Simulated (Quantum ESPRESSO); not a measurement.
# Collinear magnetic orders of Ce3In with Quantum ESPRESSO, part 2 of 2

Wanted: the moments of Ce3In and the energy of each order that was tried.

Quantum ESPRESSO 7.5; PBE with U = 6 eV on Ce f (atomic projectors); plane waves with SSSP 1.3 efficiency PBE potentials, no spin-orbit coupling.

So far, absolute magnetization (μB): step 2 (start 1: ferro +++) 4.01.

## (4) Run 3, typed as antiferro q=(0,0,1/2) +−+−−+

The cell is doubled to 8 atoms to hold this order.

pw.in reads:

```
&CONTROL
  calculation = 'scf'
  prefix = 'pwscf'
  outdir = './tmp'
  pseudo_dir = './pseudo'
  disk_io = 'nowf'
/
&SYSTEM
  ibrav = 0
  nat = 8
  ntyp = 3
  ecutwfc = 50
  ecutrho = 400
  nbnd = 62
  occupations = 'smearing'
  smearing = 'fd'
  degauss = 0.00999582
  nspin = 2
  starting_magnetization(1) = 0.0833
  starting_magnetization(2) = -0.0833
  starting_magnetization(3) = 0
/
&ELECTRONS
  conv_thr = 8d-07
  electron_maxstep = 150
  mixing_beta = 0.3
/
ATOMIC_SPECIES
Ce1   140.1160 Ce.paw.z_12.atompaw.wentzcovitch.v1.2.upf
Ce2   140.1160 Ce.paw.z_12.atompaw.wentzcovitch.v1.2.upf
In    114.8180 In.pbe-dn-rrkjus_psl.0.2.2.UPF
CELL_PARAMETERS angstrom
   4.9003614067    0.0000000000    0.0000000000
   0.0000000000    4.9003614067    0.0000000000
   0.0000000000    0.0000000000    9.8007228134
ATOMIC_POSITIONS crystal
Ce1     0.5000000000    0.5000000000    0.0000000000
Ce2     0.5000000000    0.5000000000    0.5000000000
Ce1     0.5000000000    0.0000000000    0.2500000000
Ce2     0.5000000000    0.0000000000    0.7500000000
Ce2     0.0000000000    0.5000000000    0.2500000000
Ce1     0.0000000000    0.5000000000    0.7500000000
In      0.0000000000    0.0000000000    0.0000000000
In      0.0000000000    0.0000000000    0.5000000000
K_POINTS automatic
4 4 2 0 0 0
HUBBARD {atomic}
U Ce1-4f 6.0000
U Ce2-4f 6.0000
```

The run is started by

```sh
> OMP_NUM_THREADS=1 mpirun -n 2 pw.x -nk 2 -in pw.in > pw.out
```

What it wrote:

```text
     [... lines left out ...]
Program PWSCF v.7.5 starts
     [... lines left out ...]
     number of atoms/cell      =            8
     [... lines left out ...]
     number of electrons       =        98.00
     number of Kohn-Sham states=           62
     kinetic-energy cutoff     =      50.0000  Ry
     charge density cutoff     =     400.0000  Ry
     scf convergence threshold =      8.0E-07
     [... lines left out ...]
      8 Sym. Ops. (no inversion) found
     [... lines left out ...]
     number of k points=    12  Fermi-Dirac smearing, width (Ry)=  0.0100
     [... lines left out ...]
     iteration # 29     ecut=    50.00 Ry     beta= 0.30
     [... lines left out ...]
[key lines of the parts left out:]
total energy              =   -3189.52286150 Ry
total magnetization       =     1.08 Bohr mag/cell
```

Elapsed: 14 min, on 2 MPI ranks of Arm Neoverse V2, shared host; peak memory 2.7 GiB.

Residual by cycle:

cycle, log10 residual and a bar from the least value:
```
        1        2.5 ############
        3        3.3 ###########################
        6        1.9 
        8        2.8 ################
       11        3.5 ##############################
       13        3.3 ##########################
       16        3.3 ###########################
       18        3.2 ########################
       21        2.8 ################
       23        2.6 ##############
       26        2.2 #####
       28        3.4 #############################
```

The run was cut off at its time limit.

After 28 cycles the residual stands at 2730.

## (5) Start 4: antiferro q=(0,0,1/2) +−+−+−

The cell is doubled to 8 atoms to hold this order.

Changes to pw.in since step 4:

```diff
@@ -40,4 +40,4 @@
 Ce2     0.5000000000    0.0000000000    0.7500000000
-Ce2     0.0000000000    0.5000000000    0.2500000000
-Ce1     0.0000000000    0.5000000000    0.7500000000
+Ce1     0.0000000000    0.5000000000    0.2500000000
+Ce2     0.0000000000    0.5000000000    0.7500000000
 In      0.0000000000    0.0000000000    0.0000000000
```

What it wrote:

```text
     [... lines left out ...]
Program PWSCF v.7.5 starts
     [... lines left out ...]
     number of atoms/cell      =            8
     [... lines left out ...]
     number of electrons       =        98.00
     number of Kohn-Sham states=           62
     kinetic-energy cutoff     =      50.0000  Ry
     charge density cutoff     =     400.0000  Ry
     scf convergence threshold =      8.0E-07
     [... lines left out ...]
      8 Sym. Ops. (no inversion) found
     [... lines left out ...]
     number of k points=    12  Fermi-Dirac smearing, width (Ry)=  0.0100
     [... lines left out ...]
     iteration # 35     ecut=    50.00 Ry     beta= 0.30
     [... lines left out ...]
[key lines of the parts left out:]
total energy              =   -3181.50069140 Ry
total magnetization       =     0.80 Bohr mag/cell
```

Run time: 17 min. Hardware: 2 MPI ranks; peak memory 2.7 GiB.

Residual by cycle:

cycle, log10 residual and a bar from the least value:
```
        1        2.0 ##############################
        4        1.4 #########################
        7        1.4 ########################
       10        1.3 ########################
       13        0.4 ##############
       16        0.2 #############
       19        0.6 #################
       22        0.4 ###############
       25       -0.2 #########
       28       -0.8 ###
       31        1.4 #########################
       34       -1.2
```

The run was cut off at its time limit.

After 34 cycles the residual stands at 0.071.

## (6) Start 5: no spin polarisation

pw.in reads:

```
&CONTROL
  calculation = 'scf'
  prefix = 'pwscf'
  outdir = './tmp'
  pseudo_dir = './pseudo'
  disk_io = 'nowf'
/
&SYSTEM
  ibrav = 0
  nat = 4
  ntyp = 2
  ecutwfc = 50
  ecutrho = 400
  nbnd = 33
  occupations = 'smearing'
  smearing = 'fd'
  degauss = 0.00999582
/
&ELECTRONS
  conv_thr = 4d-07
  electron_maxstep = 150
  mixing_beta = 0.3
/
ATOMIC_SPECIES
Ce    140.1160 Ce.paw.z_12.atompaw.wentzcovitch.v1.2.upf
In    114.8180 In.pbe-dn-rrkjus_psl.0.2.2.UPF
CELL_PARAMETERS angstrom
   4.9003614067    0.0000000000    0.0000000000
   0.0000000000    4.9003614067    0.0000000000
   0.0000000000    0.0000000000    4.9003614067
ATOMIC_POSITIONS crystal
Ce      0.5000000000    0.5000000000    0.0000000000
Ce      0.5000000000    0.0000000000    0.5000000000
Ce      0.0000000000    0.5000000000    0.5000000000
In      0.0000000000    0.0000000000    0.0000000000
K_POINTS automatic
4 4 4 0 0 0
HUBBARD {atomic}
U Ce-4f 6.0000
```

What it wrote:

```text
     [... lines left out ...]
Program PWSCF v.7.5 starts
     [... lines left out ...]
     number of atoms/cell      =            4
     [... lines left out ...]
     number of electrons       =        49.00
     number of Kohn-Sham states=           33
     kinetic-energy cutoff     =      50.0000  Ry
     charge density cutoff     =     400.0000  Ry
     scf convergence threshold =      4.0E-07
     [... lines left out ...]
     48 Sym. Ops., with inversion, found
     [... lines left out ...]
     number of k points=    10  Fermi-Dirac smearing, width (Ry)=  0.0100
     [... lines left out ...]
     iteration # 19     ecut=    50.00 Ry     beta= 0.30
     [... lines left out ...]
     Tr[ns(  1)] =   0.81630
     [... lines left out ...]
     Tr[ns(  2)] =   0.81630
     [... lines left out ...]
     Tr[ns(  3)] =   0.81630
     [... lines left out ...]
     the Fermi energy is    12.9890 ev
!    total energy              =   -1590.48509422 Ry
     estimated scf accuracy    <       0.00000005 Ry
     smearing contrib. (-TS)   =      -0.05469079 Ry
     [... lines left out ...]
     convergence has been achieved in  19 iterations
```

It took 84 s on 2 MPI ranks; peak memory 1.2 GiB; 2.8 min of CPU time.

Read from the output:

| Quantity | Value |
| --- | --- |
| smearing term TS | 0.7441 eV |
| final state | non-magnetic (no spin polarisation) |

## (7) Energies of the orders

An order is kept where moments of 0.15 μB or more survive with the typed signs; meshes match where a doubled cell samples the same k points as the first cell.

Orders:

```
               start    final state  typed order kept  energy over the lowest (meV a seeded atom)  largest site moment (μB)  net moment (μB a cell of the first run)  mesh matched  CPU time (s)
           ferro +++  ferromagnetic               yes                                           0                     1.182                                     3.92           yes         285.2
no spin polarisation   non-magnetic                 -                                        1704                         0                                        0           yes         168.6
```

## (8) The lowest state again, with its states saved

Changes to pw.in since step 6:

```diff
@@ -5,3 +5,3 @@
   pseudo_dir = './pseudo'
-  disk_io = 'nowf'
+  disk_io = 'low'
 /
@@ -9,2 +9,3 @@
   ibrav = 0
+  celldm(1) = 8
   nat = 4
@@ -13,3 +14,3 @@
   ecutrho = 400
-  nbnd = 33
+  nbnd = 39
   occupations = 'smearing'
@@ -17,2 +18,5 @@
   degauss = 0.00999582
+  nspin = 2
+  starting_magnetization(1) = 0.0833
+  starting_magnetization(2) = 0
 /
@@ -26,6 +30,6 @@
 In    114.8180 In.pbe-dn-rrkjus_psl.0.2.2.UPF
-CELL_PARAMETERS angstrom
-   4.9003614067    0.0000000000    0.0000000000
-   0.0000000000    4.9003614067    0.0000000000
-   0.0000000000    0.0000000000    4.9003614067
+CELL_PARAMETERS alat
+   1.1575426212936    0.0000000000000    0.0000000000000
+   0.0000000000000    1.1575426212936    0.0000000000000
+   0.0000000000000    0.0000000000000    1.1575426212936
 ATOMIC_POSITIONS crystal
```

What it wrote:

```text
     [... lines left out ...]
Program PWSCF v.7.5 starts
     [... lines left out ...]
     number of atoms/cell      =            4
     [... lines left out ...]
     number of electrons       =        49.00
     number of Kohn-Sham states=           39
     kinetic-energy cutoff     =      50.0000  Ry
     charge density cutoff     =     400.0000  Ry
     scf convergence threshold =      4.0E-07
     [... lines left out ...]
     48 Sym. Ops., with inversion, found
     [... lines left out ...]
     number of k points=    10  Fermi-Dirac smearing, width (Ry)=  0.0100
     [... lines left out ...]
     iteration # 12     ecut=    50.00 Ry     beta= 0.30
     [... lines left out ...]
     Magnetic moment per site  (integrated on atomic sphere of radius R)
     atom   1 (R=0.338)  charge= 10.2041  magn=  1.1825
     atom   2 (R=0.338)  charge= 10.2041  magn=  1.1825
     atom   3 (R=0.338)  charge= 10.2041  magn=  1.1825
     atom   4 (R=0.338)  charge= 12.3261  magn= -0.0100
     [... lines left out ...]
     Tr[ns(  1)] (up, down, total) =   1.03173  0.02960  1.06132
     [... lines left out ...]
     Tr[ns(  2)] (up, down, total) =   1.03173  0.02960  1.06132
     [... lines left out ...]
     Tr[ns(  3)] (up, down, total) =   1.03173  0.02960  1.06132
     [... lines left out ...]
     the Fermi energy is    12.9968 ev
!    total energy              =   -1590.86071889 Ry
     estimated scf accuracy    <       0.00000023 Ry
     smearing contrib. (-TS)   =      -0.01922991 Ry
     [... lines left out ...]
     total magnetization       =     3.92 Bohr mag/cell
     absolute magnetization    =     4.01 Bohr mag/cell
     convergence has been achieved in  12 iterations
```

The job ended after 2 min (2 MPI ranks; peak memory 1.2 GiB; 4.1 min of CPU time).

This step gave:

| Quantity | Value |
| --- | --- |
| smearing term TS | 0.2616 eV |
| magnetization | 3.92 μB |
| absolute magnetization | 4.013 μB |
| final state | ferromagnetic |
| largest moment | 1.183 μB |

## (9) Löwdin moments

projwfc.x projects the saved states on orthogonalised atomic orbitals of the pseudopotential files.

What it wrote:

```text
[banner, memory and clock lines left out]
Program PROJWFC v.7.5 starts

     [... lines left out ...]
     file Ce.paw.z_12.atompaw.wentzcovitch.v1.2.upf: wavefunction(s)  6S 0P 5D 0D 4F 0F renormalized
     file In.pbe-dn-rrkjus_psl.0.2.2.UPF: wavefunction(s)  5S renormalized

     IMPORTANT: XC functional enforced from input :
     Exchange-correlation= PBE
                           (   1   4   3   4   0   0   0)
     Any further DFT definition will be discarded
     Please, verify this is what you really want

     G-vector sticks info

     negative rho (up, down):  0.000E+00 1.121E-02

     Gaussian broadening (read from input): ngauss,degauss=   0    0.010000

     Calling projwave ....

  Problem Sizes
  natomwfc =          105
  nbnd     =           39
  nkstot   =           20
  npwx     =         4780
  nkb      =          114

     Atomic states used for projection
     (read from pseudopotential files):

     state #   1: atom   1 (Ce ), wfc  1 (l=0 m= 1)
     state #   2: atom   1 (Ce ), wfc  2 (l=0 m= 1)
     state #   3: atom   1 (Ce ), wfc  3 (l=1 m= 1)
     state #   4: atom   1 (Ce ), wfc  3 (l=1 m= 2)
     state #   5: atom   1 (Ce ), wfc  3 (l=1 m= 3)
     state #   6: atom   1 (Ce ), wfc  4 (l=1 m= 1)
     state #   7: atom   1 (Ce ), wfc  4 (l=1 m= 2)
     state #   8: atom   1 (Ce ), wfc  4 (l=1 m= 3)
     state #   9: atom   1 (Ce ), wfc  5 (l=2 m= 1)
     state #  10: atom   1 (Ce ), wfc  5 (l=2 m= 2)
     state #  11: atom   1 (Ce ), wfc  5 (l=2 m= 3)
     state #  12: atom   1 (Ce ), wfc  5 (l=2 m= 4)
     state #  13: atom   1 (Ce ), wfc  5 (l=2 m= 5)
     state #  14: atom   1 (Ce ), wfc  6 (l=2 m= 1)
[...]
state #  85: atom   3 (Ce ), wfc  7 (l=3 m= 3)
     state #  86: atom   3 (Ce ), wfc  7 (l=3 m= 4)
     state #  87: atom   3 (Ce ), wfc  7 (l=3 m= 5)
     state #  88: atom   3 (Ce ), wfc  7 (l=3 m= 6)
     state #  89: atom   3 (Ce ), wfc  7 (l=3 m= 7)
     state #  90: atom   3 (Ce ), wfc  8 (l=3 m= 1)
     state #  91: atom   3 (Ce ), wfc  8 (l=3 m= 2)
     state #  92: atom   3 (Ce ), wfc  8 (l=3 m= 3)
     state #  93: atom   3 (Ce ), wfc  8 (l=3 m= 4)
     state #  94: atom   3 (Ce ), wfc  8 (l=3 m= 5)
     state #  95: atom   3 (Ce ), wfc  8 (l=3 m= 6)
     state #  96: atom   3 (Ce ), wfc  8 (l=3 m= 7)
     state #  97: atom   4 (In ), wfc  1 (l=0 m= 1)
     state #  98: atom   4 (In ), wfc  2 (l=1 m= 1)
     state #  99: atom   4 (In ), wfc  2 (l=1 m= 2)
     state # 100: atom   4 (In ), wfc  2 (l=1 m= 3)
     state # 101: atom   4 (In ), wfc  3 (l=2 m= 1)
     state # 102: atom   4 (In ), wfc  3 (l=2 m= 2)
     state # 103: atom   4 (In ), wfc  3 (l=2 m= 3)
     state # 104: atom   4 (In ), wfc  3 (l=2 m= 4)
     state # 105: atom   4 (In ), wfc  3 (l=2 m= 5)

 [... projections of the bands left out ...]

Lowdin Charges:

     Atom #   1: total charge =  12.0705, s =  2.3389, p =  5.6766, d =  2.7255, f =  1.3294
                 spin up      =   6.6914, s =  1.1742,
                 spin up      =   6.6914, p =  2.8447, pz=  0.9280, px=  0.9583, py=  0.9583,
                 spin up      =   6.6914, d =  1.5054, dz2=  0.2887, dxz=  0.3309, dyz=  0.3309, dx2-y2=  0.2546, dxy=  0.3003,
                 spin up      =   6.6914, f =  1.1671, fz3=  0.0163, fxz2=  0.0321, fyz2=  0.0321, fzx2-zy2=  1.0227, fxyz=  0.0170, fx3-3xy2=  0.0234, f3yx2-y3=  0.0234,
                 spin down    =   5.3791, s =  1.1647,
                 spin down    =   5.3791, p =  2.8319, pz=  0.9226, px=  0.9546, py=  0.9546,
                 spin down    =   5.3791, d =  1.2201, dz2=  0.2818, dxz=  0.2163, dyz=  0.2163, dx2-y2=  0.2135, dxy=  0.2922,
                 spin down    =   5.3791, f =  0.1624, fz3=  0.0151, fxz2=  0.0283, fyz2=  0.0283, fzx2-zy2=  0.0324, fxyz=  0.0142, fx3-3xy2=  0.0221, f3yx2-y3=  0.0221,
                 polarization =   1.3123, s =  0.0095, p =  0.0128, d =  0.2853, f =  1.0047
     Atom #   2: total charge =  12.0705, s =  2.3389, p =  5.6766, d =  2.7255, f =  1.3294
                 spin up      =   6.6914, s =  1.1742,
                 spin up      =   6.6914, p =  2.8447, pz=  0.9583, px=  0.9583, py=  0.9280,
                 spin up      =   6.6914, d =  1.5054, dz2=  0.2631, dxz=  0.3003, dyz=  0.3309, dx2-y2=  0.2802, dxy=  0.3309,
                 spin up      =   6.6914, f =  1.1671, fz3=  0.0175, fxz2=  0.0285, fyz2=  0.6453, fzx2-zy2=  0.0380, fxyz=  0.0170, fx3-3xy2=  0.0270, f3yx2-y3=  0.3937,
                 spin down    =   5.3791, s =  1.1647,
                 spin down    =   5.3791, p =  2.8319, pz=  0.9546, px=  0.9546, py=  0.9226,
                 spin down    =   5.3791, d =  1.2201, dz2=  0.2306, dxz=  0.2922, dyz=  0.2163, dx2-y2=  0.2647, dxy=  0.2163,
                 spin down    =   5.3791, f =  0.1624, fz3=  0.0156, fxz2=  0.0269, fyz2=  0.0259, fzx2-zy2=  0.0348, fxyz=  0.0142, fx3-3xy2=  0.0235, f3yx2-y3=  0.0216,
                 polarization =   1.3123, s =  0.0095, p =  0.0128, d =  0.2853, f =  1.0047
     Atom #   3: total charge =  12.0705, s =  2.3389, p =  5.6766, d =  2.7255, f =  1.3294
                 spin up      =   6.6914, s =  1.1742,
                 spin up      =   6.6914, p =  2.8447, pz=  0.9583, px=  0.9280, py=  0.9583,
                 spin up      =   6.6914, d =  1.5054, dz2=  0.2631, dxz=  0.3309, dyz=  0.3003, dx2-y2=  0.2802, dxy=  0.3309,
                 spin up      =   6.6914, f =  1.1671, fz3=  0.0175, fxz2=  0.6453, fyz2=  0.0285, fzx2-zy2=  0.0380, fxyz=  0.0170, fx3-3xy2=  0.3937, f3yx2-y3=  0.0270,
                 spin down    =   5.3791, s =  1.1647,
                 spin down    =   5.3791, p =  2.8319, pz=  0.9546, px=  0.9226, py=  0.9546,
                 spin down    =   5.3791, d =  1.2201, dz2=  0.2306, dxz=  0.2163, dyz=  0.2922, dx2-y2=  0.2647, dxy=  0.2163,
                 spin down    =   5.3791, f =  0.1624, fz3=  0.0156, fxz2=  0.0259, fyz2=  0.0269, fzx2-zy2=  0.0348, fxyz=  0.0142, fx3-3xy2=  0.0216, f3yx2-y3=  0.0235,
                 polarization =   1.3123, s =  0.0095, p =  0.0128, d =  0.2853, f =  1.0047
     Atom #   4: total charge =  12.7629, s =  1.0684, p =  2.1686, d =  9.5260, f =  0.0000
                 spin up      =   6.3723, s =  0.5302,
                 spin up      =   6.3723, p =  1.0782, pz=  0.3594, px=  0.3594, py=  0.3594,
                 spin up      =   6.3723, d =  4.7639, dz2=  0.9647, dxz=  0.9448, dyz=  0.9448, dx2-y2=  0.9647, dxy=  0.9448,
                 spin up      =   6.3723, f =  0.0000, fz3=  0.0000, fxz2=  0.0000, fyz2=  0.0000, fzx2-zy2=  0.0000, fxyz=  0.0000, fx3-3xy2=  0.0000, f3yx2-y3=  0.0000,
                 spin down    =   6.3906, s =  0.5382,
                 spin down    =   6.3906, p =  1.0903, pz=  0.3634, px=  0.3634, py=  0.3634,
                 spin down    =   6.3906, d =  4.7621, dz2=  0.9645, dxz=  0.9444, dyz=  0.9444, dx2-y2=  0.9645, dxy=  0.9444,
                 spin down    =   6.3906, f =  0.0000, fz3=  0.0000, fxz2=  0.0000, fyz2=  0.0000, fzx2-zy2=  0.0000, fxyz=  0.0000, fx3-3xy2=  0.0000, f3yx2-y3=  0.0000,
                 polarization =  -0.0183, s = -0.0080, p = -0.0121, d =  0.0017, f =  0.0000
     Spilling Parameter:   0.0005
```

It took 5.5 s on 2 MPI ranks; peak memory 1.1 GiB; 11 s of CPU time.

```
atom  moment in the sphere (μB)  Löwdin moment (μB)  Löwdin charge (e)
 Ce1                      1.183               1.312             12.070
 Ce2                      1.183               1.312             12.070
 Ce3                      1.183               1.312             12.070
 In4                     -0.010              -0.018             12.763
```

## (10) Occupations of the corrected shells in the lowest state

Occupations of the Hubbard shells:

```
block  type  shell  spin  electrons                         occupation numbers
    1    Ce     4f    up      1.032  0.005 0.005 0.006 0.006 0.006 0.009 0.995
    1    Ce     4f  down     0.0296  0.003 0.004 0.004 0.004 0.004 0.005 0.006
    2    Ce     4f    up      1.032  0.005 0.005 0.006 0.006 0.006 0.009 0.995
    2    Ce     4f  down     0.0296  0.003 0.004 0.004 0.004 0.004 0.005 0.006
    3    Ce     4f    up      1.032  0.005 0.005 0.006 0.006 0.006 0.009 0.995
    3    Ce     4f  down     0.0296  0.003 0.004 0.004 0.004 0.004 0.005 0.006
```

## (11) What came out

```json
{"state of the parallel start": "ferromagnetic (from ferro +++)", "largest site moment": "1.18 μB", "state without moments (under the same U)": "1704 meV a seeded atom higher"}
```

In words: Under a U the spinless run pays the Hubbard penalty of a partly filled shell, so its energy overstates what forming the moments gains. The largest moment reads 1.18 μB in the sphere and 1.31 μB by Löwdin projection; a site moment hangs on how space is shared out. No opposed start converged, so the orders are not ranked. Open 4f shells have many stationary orbital fillings, so the state need not be the lowest, and spin-only moments miss the orbital part. Energies are free energies at an electronic temperature of 1580 K, which lowers moments and differences where the moments are itinerant.

[Logs and program files are shortened in this print: banners, set-up blocks, solver, clock and traceback lines can be left out without a mark of their own.]

[Logs are printed without paths, hosts, clocks, repeated set-up lines and the standing remarks that a program may print on its own settings, such as how far it seeks lower states.]

[Hosts, paths, dates, database ids (printed as entryN), source tags and the programs' standing remarks are cut or masked in the printed files.]

[Where a cell is said to come from a database of computed structures, the database is the Materials Project.]
